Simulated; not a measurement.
# YPO4 (I4_1/amd): the host for defect calculations, part 2 of 3

Aim: the runs on the perfect crystal YPO4 (I4_1/amd) that a defect calculation needs first.

Plane-wave PAW DFT, LDA; single point of the host's primitive cell on a dense mesh (the session's first sound run).

So far: The starting structure; Primitive cell on a dense mesh; Self-consistent run.

### 4. Defect free supercell relaxed from its symmetric sites

This cell, the one that will hold the defects, is built from the relaxed host. Its coarser k-points can move the atoms a little, so it is relaxed from the symmetric sites, as the reference for the test of stability.

This step: plane-wave PAW DFT, LDA; relaxation of the defect-free supercell from its symmetric sites.

Contents of pristine.symmetric/input.yaml:

```yaml
crystal:
  lattice:
    - [-6.8120032221, 6.8120032221, 5.961320213]
    - [6.8120032221, -6.8120032221, 5.961320213]
    - [6.8120032221, 6.8120032221, -5.961320213]
  atoms:
    - { symbol: "Y", position: [0.0, 0.0, 0.0] }
    - { symbol: "Y", position: [0.375, 0.125, 0.25] }
    - { symbol: P, position: [0.125, 0.375, 0.25] }
    - { symbol: P, position: [0.25, 0.25, 0.0] }
    - { symbol: O, position: [0.0813462288, 0.1694601328, 0.4118860959] }
    - { symbol: O, position: [0.0444601328, 0.3825740369, 0.3381139041] }
    - { symbol: O, position: [0.0444601328, 0.2063462288, 0.161886096] }
    - { symbol: O, position: [0.2575740369, 0.1694601328, 0.088113904] }
    - { symbol: O, position: [0.3305398672, 0.2424259631, 0.4118860959] }
    - { symbol: O, position: [0.2936537712, 0.4555398672, 0.3381139041] }
    - { symbol: O, position: [0.1174259631, 0.4555398672, 0.161886096] }
    - { symbol: O, position: [0.3305398672, 0.4186537712, 0.088113904] }
    - { symbol: "Y", position: [0.0, 0.0, 0.5] }
    - { symbol: "Y", position: [0.375, 0.125, 0.75] }
    - { symbol: P, position: [0.125, 0.375, 0.75] }
    - { symbol: P, position: [0.25, 0.25, 0.5] }
    - { symbol: O, position: [0.0813462288, 0.1694601328, 0.911886096] }
    - { symbol: O, position: [0.0444601328, 0.3825740369, 0.8381139041] }
    - { symbol: O, position: [0.0444601328, 0.2063462288, 0.661886096] }
    - { symbol: O, position: [0.2575740369, 0.1694601328, 0.588113904] }
    - { symbol: O, position: [0.3305398672, 0.2424259631, 0.911886096] }
    - { symbol: O, position: [0.2936537712, 0.4555398672, 0.8381139041] }
    - { symbol: O, position: [0.1174259631, 0.4555398672, 0.661886096] }
    - { symbol: O, position: [0.3305398672, 0.4186537712, 0.588113904] }
    - { symbol: "Y", position: [0.0, 0.5, 0.0] }
    - { symbol: "Y", position: [0.375, 0.625, 0.25] }
    - { symbol: P, position: [0.125, 0.875, 0.25] }
    - { symbol: P, position: [0.25, 0.75, 0.0] }
    - { symbol: O, position: [0.0813462288, 0.6694601329, 0.4118860959] }
    - { symbol: O, position: [0.0444601328, 0.8825740369, 0.3381139041] }
    - { symbol: O, position: [0.0444601328, 0.7063462288, 0.161886096] }
    - { symbol: O, position: [0.2575740369, 0.6694601329, 0.088113904] }
    - { symbol: O, position: [0.3305398672, 0.7424259631, 0.4118860959] }
    - { symbol: O, position: [0.2936537712, 0.9555398672, 0.3381139041] }
    - { symbol: O, position: [0.1174259631, 0.9555398672, 0.161886096] }
    - { symbol: O, position: [0.3305398672, 0.9186537712, 0.088113904] }
    - { symbol: "Y", position: [0.0, 0.5, 0.5] }
    - { symbol: "Y", position: [0.375, 0.625, 0.75] }
    - { symbol: P, position: [0.125, 0.875, 0.75] }
    - { symbol: P, position: [0.25, 0.75, 0.5] }
    - { symbol: O, position: [0.0813462288, 0.6694601329, 0.911886096] }
    - { symbol: O, position: [0.0444601328, 0.8825740369, 0.8381139041] }
    - { symbol: O, position: [0.0444601328, 0.7063462288, 0.661886096] }
    - { symbol: O, position: [0.2575740369, 0.6694601329, 0.588113904] }
    - { symbol: O, position: [0.3305398672, 0.7424259631, 0.911886096] }
    - { symbol: O, position: [0.2936537712, 0.9555398672, 0.8381139041] }
    - { symbol: O, position: [0.1174259631, 0.9555398672, 0.661886096] }
    - { symbol: O, position: [0.3305398672, 0.9186537712, 0.588113904] }
    - { symbol: "Y", position: [0.5, 0.0, 0.0] }
    - { symbol: "Y", position: [0.875, 0.125, 0.25] }
    - { symbol: P, position: [0.625, 0.375, 0.25] }
    - { symbol: P, position: [0.75, 0.25, 0.0] }
    - { symbol: O, position: [0.5813462288, 0.1694601328, 0.4118860959] }
    - { symbol: O, position: [0.5444601329, 0.3825740369, 0.3381139041] }
    - { symbol: O, position: [0.5444601329, 0.2063462288, 0.161886096] }
    - { symbol: O, position: [0.7575740369, 0.1694601328, 0.088113904] }
    - { symbol: O, position: [0.8305398671, 0.2424259631, 0.4118860959] }
    - { symbol: O, position: [0.7936537712, 0.4555398672, 0.3381139041] }
    - { symbol: O, position: [0.6174259631, 0.4555398672, 0.161886096] }
    - { symbol: O, position: [0.8305398671, 0.4186537712, 0.088113904] }
    - { symbol: "Y", position: [0.5, 0.0, 0.5] }
    - { symbol: "Y", position: [0.875, 0.125, 0.75] }
    - { symbol: P, position: [0.625, 0.375, 0.75] }
    - { symbol: P, position: [0.75, 0.25, 0.5] }
    - { symbol: O, position: [0.5813462288, 0.1694601328, 0.911886096] }
    - { symbol: O, position: [0.5444601329, 0.3825740369, 0.8381139041] }
    - { symbol: O, position: [0.5444601329, 0.2063462288, 0.661886096] }
    - { symbol: O, position: [0.7575740369, 0.1694601328, 0.588113904] }
    - { symbol: O, position: [0.8305398671, 0.2424259631, 0.911886096] }
    - { symbol: O, position: [0.7936537712, 0.4555398672, 0.8381139041] }
    - { symbol: O, position: [0.6174259631, 0.4555398672, 0.661886096] }
    - { symbol: O, position: [0.8305398671, 0.4186537712, 0.588113904] }
    - { symbol: "Y", position: [0.5, 0.5, 0.0] }
    - { symbol: "Y", position: [0.875, 0.625, 0.25] }
    - { symbol: P, position: [0.625, 0.875, 0.25] }
    - { symbol: P, position: [0.75, 0.75, 0.0] }
    - { symbol: O, position: [0.5813462288, 0.6694601329, 0.4118860959] }
    - { symbol: O, position: [0.5444601329, 0.8825740369, 0.3381139041] }
    - { symbol: O, position: [0.5444601329, 0.7063462288, 0.161886096] }
    - { symbol: O, position: [0.7575740369, 0.6694601329, 0.088113904] }
    - { symbol: O, position: [0.8305398671, 0.7424259631, 0.4118860959] }
    - { symbol: O, position: [0.7936537712, 0.9555398672, 0.3381139041] }
    - { symbol: O, position: [0.6174259631, 0.9555398672, 0.161886096] }
    - { symbol: O, position: [0.8305398671, 0.9186537712, 0.088113904] }
    - { symbol: "Y", position: [0.5, 0.5, 0.5] }
    - { symbol: "Y", position: [0.875, 0.625, 0.75] }
    - { symbol: P, position: [0.625, 0.875, 0.75] }
    - { symbol: P, position: [0.75, 0.75, 0.5] }
    - { symbol: O, position: [0.5813462288, 0.6694601329, 0.911886096] }
    - { symbol: O, position: [0.5444601329, 0.8825740369, 0.8381139041] }
    - { symbol: O, position: [0.5444601329, 0.7063462288, 0.661886096] }
    - { symbol: O, position: [0.7575740369, 0.6694601329, 0.588113904] }
    - { symbol: O, position: [0.8305398671, 0.7424259631, 0.911886096] }
    - { symbol: O, position: [0.7936537712, 0.9555398672, 0.8381139041] }
    - { symbol: O, position: [0.6174259631, 0.9555398672, 0.661886096] }
    - { symbol: O, position: [0.8305398671, 0.9186537712, 0.588113904] }
basis:
  ecutwfc: 420
  xc_grid: 2
hamiltonian:
  xc: lda
kpoints:
  mp_grid: { grid: [1, 1, 1] }
scf:
  occupations: { method: fermi_dirac, width: 0.01 }
  max_iter: 80
output:
  forces: true
relax:
  f_tol: 0.01
  max_steps: 60
  escape_saddle: false
checkpoint:
  write: "../pristine.symmetric.run"
  compress: false
  write_wavefunctions: false
  write_every: 100000
```

Launch:

```sh
> dft run input.yaml --threads 4 --pin off --max-ram 7536MiB --backend cpu --events-out ev --progress --plain --runs-dir out
```

Numbers of over 12 decimals in the logs are rounded to 6 here.

The log of the run:

```text
[... repeated set-up lines and file paths are left out, and long positions are rounded to six places ...]
[...]
Crystal: 96 atoms, lattice volume = 1106.502 Å³
Basis set: ecut = 420 eV, 21583 PW (Γ), exchange–correlation on 160×160×160 points (8 copies of the dense FFT grid, shifted against one another)
Bands: 416, of which v1, the nominal top of the filled ones, is band 320 counted from 1 (319 counted from 0)
Symmetry: 128 space group operations
[...]
k-points: 1
[...]
SCF iter   1: F=—  HF=-107222.947366 eV  |F-HF|=—  |Δ(HF+E_count)|=         —  Δρ=1.52e-2  dr2=2.15e0  ethr=1.77e-3  ⟨swp⟩=7.0  Hψ=2017  notcnv=0  defer=11
[...]
SCF iter   6: F=-107222.350664 eV  HF=-107222.350664 eV  |F-HF|=9.65e-8  |Δ(HF+E_count)|=   2.37e-6  Δρ=1.08e-5  dr2=1.24e-6  ethr=3.91e-10  ⟨swp⟩=3.0  Hψ=1463  notcnv=0
SCF 1 converged in 6 iterations: F = -107222.350664 eV  dr2 = 1.24e-6
[...]
relax step   1: F+E_penalty+E_count = -107222.35066443 eV  Δ(F+E_penalty+E_count) = +0.000e0 eV  max|allowed force component| = 4.880e-3 eV/Å  Δτ_max = 0.0000 Å  (6 SCF iters, dr2 threshold 2.50e-6 eV, accepted)
[...]
iter 1 solved again at ethr=1.94e-10 eV; its pass at ethr=3.10e-3 eV (dr2=1.24e-6 eV) is discarded
[...]
SCF iter   3: F=-107222.350665 eV  HF=-107222.350665 eV  |F-HF|=1.52e-8  |Δ(HF+E_count)|=   9.80e-8  Δρ=1.71e-6  dr2=2.79e-8  ethr=1.56e-11  ⟨swp⟩=2.0  Hψ=1358  notcnv=0
SCF 2 converged in 3 iterations: F = -107222.350665 eV  dr2 = 2.79e-8
relax step   2: F+E_penalty+E_count = -107222.35066450 eV  Δ(F+E_penalty+E_count) = -6.972e-8 eV  max|allowed force component| = 4.904e-3 eV/Å  Δτ_max = 0.0000 Å  (3 SCF iters, accepted)
SCF converged after 3 iterations
Free energy (F): -107222.350665 eV
[...]
Internal energy: -107222.350665 eV  (E = F + TS)
E sigma→0 (E₀):  -107222.350665 eV
Fermi energy:    9.872611 eV
[...]
--- Forces (eV/Å), atoms counted from 1 ---
  atom   1  Y     -0.00000000     0.00000000    -0.00000000
  atom   2  Y     -0.00000000     0.00000000     0.00000000
  atom   3  P     -0.00000000    -0.00000000     0.00000000
  atom   4  P     -0.00000000    -0.00000000    -0.00000000
  atom   5  O     -0.00000000     0.00490434     0.00325744
  atom   6  O     -0.00490434    -0.00000000     0.00325744
  atom   7  O      0.00490434     0.00000000     0.00325744
  atom   8  O     -0.00000000    -0.00490434     0.00325744
  atom   9  O      0.00490434    -0.00000000    -0.00325744
  atom  10  O     -0.00000000    -0.00490434    -0.00325744
  atom  11  O     -0.00000000     0.00490434    -0.00325744
  atom  12  O     -0.00490434    -0.00000000    -0.00325744
  atom  13  Y     -0.00000000     0.00000000    -0.00000000
  atom  14  Y     -0.00000000     0.00000000     0.00000000
  atom  15  P     -0.00000000     0.00000000     0.00000000
  atom  16  P     -0.00000000     0.00000000    -0.00000000
  atom  17  O     -0.00000000     0.00490434     0.00325744
  atom  18  O     -0.00490434    -0.00000000     0.00325744
  atom  19  O      0.00490434     0.00000000     0.00325744
  atom  20  O     -0.00000000    -0.00490434     0.00325744
  atom  21  O      0.00490434     0.00000000    -0.00325744
  atom  22  O     -0.00000000    -0.00490434    -0.00325744
  atom  23  O     -0.00000000     0.00490434    -0.00325744
  atom  24  O     -0.00490434    -0.00000000    -0.00325744
  atom  25  Y     -0.00000000    -0.00000000    -0.00000000
  atom  26  Y     -0.00000000     0.00000000     0.00000000
  atom  27  P     -0.00000000    -0.00000000     0.00000000
  atom  28  P     -0.00000000    -0.00000000    -0.00000000
  atom  29  O     -0.00000000     0.00490434     0.00325744
  atom  30  O     -0.00490434    -0.00000000     0.00325744
  atom  31  O      0.00490434     0.00000000     0.00325744
  atom  32  O     -0.00000000    -0.00490434     0.00325744
  atom  33  O      0.00490434    -0.00000000    -0.00325744
  atom  34  O     -0.00000000    -0.00490434    -0.00325744
  atom  35  O     -0.00000000     0.00490434    -0.00325744
  atom  36  O     -0.00490434     0.00000000    -0.00325744
  atom  37  Y     -0.00000000    -0.00000000     0.00000000
  atom  38  Y     -0.00000000    -0.00000000     0.00000000
  atom  39  P     -0.00000000    -0.00000000    -0.00000000
  atom  40  P     -0.00000000    -0.00000000    -0.00000000
[...]
atom  85  Y     -0.00000000    -0.00000000     0.00000000
  atom  86  Y     -0.00000000     0.00000000    -0.00000000
  atom  87  P     -0.00000000     0.00000000    -0.00000000
  atom  88  P     -0.00000000     0.00000000    -0.00000000
  atom  89  O     -0.00000000     0.00490434     0.00325744
  atom  90  O     -0.00490434    -0.00000000     0.00325744
  atom  91  O      0.00490434    -0.00000000     0.00325744
  atom  92  O     -0.00000000    -0.00490434     0.00325744
  atom  93  O      0.00490434     0.00000000    -0.00325744
  atom  94  O     -0.00000000    -0.00490434    -0.00325744
  atom  95  O     -0.00000000     0.00490434    -0.00325744
  atom  96  O     -0.00490434     0.00000000    -0.00325744
  max |Σ_I F_I| component: 5.20e-18 eV/Å
--- Relaxed structure (2 steps of the walk, 2 accepted, 0 SCFs on fresh bases) ---
  F+E_penalty+E_count = -107222.35066450 eV   max|allowed force component| = 4.904e-3 eV/Å
  atoms:
    - { symbol: Y, position: [0.0, -6.649773324039231e-18, 2.9514392491167555e-19] }
    - { symbol: Y, position: [0.375, 0.125000, 0.250000] }
    - { symbol: P, position: [0.125000, 0.375, 0.250000] }
    - { symbol: P, position: [0.250000, 0.250000, 2.951439249116748e-19] }
    - { symbol: O, position: [0.081346, 0.169460, 0.411886] }
    - { symbol: O, position: [0.044460, 0.382574, 0.338114] }
    - { symbol: O, position: [0.044460, 0.2063462288, 0.161886] }
    - { symbol: O, position: [0.257574, 0.169460, 0.088114] }
    - { symbol: O, position: [0.330540, 0.242426, 0.411886] }
    - { symbol: O, position: [0.293654, 0.455540, 0.338114] }
    - { symbol: O, position: [0.117426, 0.455540, 0.161886] }
    - { symbol: O, position: [0.330540, 0.418654, 0.088114] }
    - { symbol: Y, position: [0.0, 0.0, 0.500000] }
    - { symbol: Y, position: [0.375000, 0.125, 0.75] }
    - { symbol: P, position: [0.125, 0.375000, 0.75] }
    - { symbol: P, position: [0.250000, 0.250000, 0.500000] }
    - { symbol: O, position: [0.081346, 0.169460, 0.911886] }
    - { symbol: O, position: [0.044460, 0.382574, 0.838114] }
    - { symbol: O, position: [0.044460, 0.206346, 0.661886] }
    - { symbol: O, position: [0.257574, 0.169460, 0.588114] }
    - { symbol: O, position: [0.330540, 0.242426, 0.911886] }
    - { symbol: O, position: [0.2936537712, 0.455540, 0.838114] }
    - { symbol: O, position: [0.117426, 0.455540, 0.661886] }
    - { symbol: O, position: [0.330540, 0.418654, 0.588114] }
    - { symbol: Y, position: [0.0, 0.500000, 0.0] }
    - { symbol: Y, position: [0.375000, 0.625000, 0.250000] }
    - { symbol: P, position: [0.125, 0.875000, 0.250000] }
    - { symbol: P, position: [0.250000, 0.75, 0.0] }
    - { symbol: O, position: [0.081346, 0.669460, 0.411886] }
    - { symbol: O, position: [0.044460, 0.882574, 0.338114] }
    - { symbol: O, position: [0.044460, 0.706346, 0.161886] }
    - { symbol: O, position: [0.257574, 0.669460, 0.088114] }
    - { symbol: O, position: [0.330540, 0.742426, 0.411886] }
    - { symbol: O, position: [0.2936537712, 0.955540, 0.338114] }
    - { symbol: O, position: [0.117426, 0.955540, 0.161886] }
    - { symbol: O, position: [0.330540, 0.918654, 0.088114] }
    - { symbol: Y, position: [0.0, 0.500000, 0.500000] }
    - { symbol: Y, position: [0.375, 0.625, 0.75] }
    - { symbol: P, position: [0.125000, 0.875000, 0.75] }
    - { symbol: P, position: [0.250000, 0.75, 0.500000] }
    - { symbol: O, position: [0.081346, 0.669460, 0.911886] }
    - { symbol: O, position: [0.044460, 0.882574, 0.838114] }
    - { symbol: O, position: [0.044460, 0.706346, 0.661886] }
    - { symbol: O, position: [0.257574, 0.669460, 0.588114] }
    - { symbol: O, position: [0.330540, 0.742426, 0.911886] }
    - { symbol: O, position: [0.293654, 0.955540, 0.838114] }
    - { symbol: O, position: [0.117426, 0.955540, 0.661886] }
    - { symbol: O, position: [0.330540, 0.918654, 0.588114] }
    - { symbol: Y, position: [0.500000, 0.0, 0.0] }
    - { symbol: Y, position: [0.875000, 0.125, 0.250000] }
    - { symbol: P, position: [0.625000, 0.375000, 0.250000] }
    - { symbol: P, position: [0.75, 0.250000, 0.0] }
    - { symbol: O, position: [0.581346, 0.169460, 0.411886] }
    - { symbol: O, position: [0.544460, 0.382574, 0.338114] }
    - { symbol: O, position: [0.544460, 0.206346, 0.161886] }
    - { symbol: O, position: [0.757574, 0.169460, 0.088114] }
    - { symbol: O, position: [0.830540, 0.242426, 0.411886] }
    - { symbol: O, position: [0.793654, 0.455540, 0.338114] }
    - { symbol: O, position: [0.617426, 0.455540, 0.161886] }
    - { symbol: O, position: [0.830540, 0.418654, 0.088114] }
    - { symbol: Y, position: [0.500000, 0.0, 0.500000] }
    - { symbol: Y, position: [0.875000, 0.125000, 0.75] }
    - { symbol: P, position: [0.625, 0.375, 0.75] }
    - { symbol: P, position: [0.75, 0.250000, 0.500000] }
[...]
- { symbol: Y, position: [0.500000, 0.500000, 2.951439249116748e-19] }
    - { symbol: Y, position: [0.875000, 0.625000, 0.250000] }
    - { symbol: P, position: [0.625000, 0.875000, 0.250000] }
    - { symbol: P, position: [0.750000, 0.750000, 2.951439249116748e-19] }
[...]
- { symbol: O, position: [0.830540, 0.742426, 0.411886] }
    - { symbol: O, position: [0.7936537712, 0.955540, 0.338114] }
    - { symbol: O, position: [0.617426, 0.955540, 0.161886] }
    - { symbol: O, position: [0.830540, 0.918654, 0.088114] }
    - { symbol: Y, position: [0.500000, 0.500000, 0.500000] }
    - { symbol: Y, position: [0.875000, 0.625, 0.75] }
    - { symbol: P, position: [0.625, 0.875000, 0.75] }
    - { symbol: P, position: [0.750000, 0.750000, 0.500000] }
    - { symbol: O, position: [0.5813462288, 0.669460, 0.911886] }
    - { symbol: O, position: [0.544460, 0.882574, 0.838114] }
    - { symbol: O, position: [0.544460, 0.7063462288, 0.661886] }
    - { symbol: O, position: [0.757574, 0.669460, 0.588114] }
    - { symbol: O, position: [0.830540, 0.742426, 0.911886] }
    - { symbol: O, position: [0.7936537712, 0.955540, 0.838114] }
    - { symbol: O, position: [0.617426, 0.955540, 0.661886] }
    - { symbol: O, position: [0.830540, 0.918654, 0.588114] }
```

The job ended after 7.4 s (4 threads of Intel Xeon 6975P-C (Granite Rapids), shared host; peak memory 1.6 GiB).

No atom moved by 0.005 Å in the relaxation.

(Continued in part 3 of 3.)

[Logs are printed without paths, hosts, clocks, repeated set-up lines and the standing remarks that a program may print on its own settings, such as how far it seeks lower states.]

[Hosts, paths, dates, database ids (printed as entryN), source tags and the programs' standing remarks are cut or masked in the printed files.]

[Runs of the host that timed out are not shown.]

[For some hosts the program warned that the k-mesh of the response run may be too coarse for force constants and the static dielectric constant; such warnings are not always shown.]
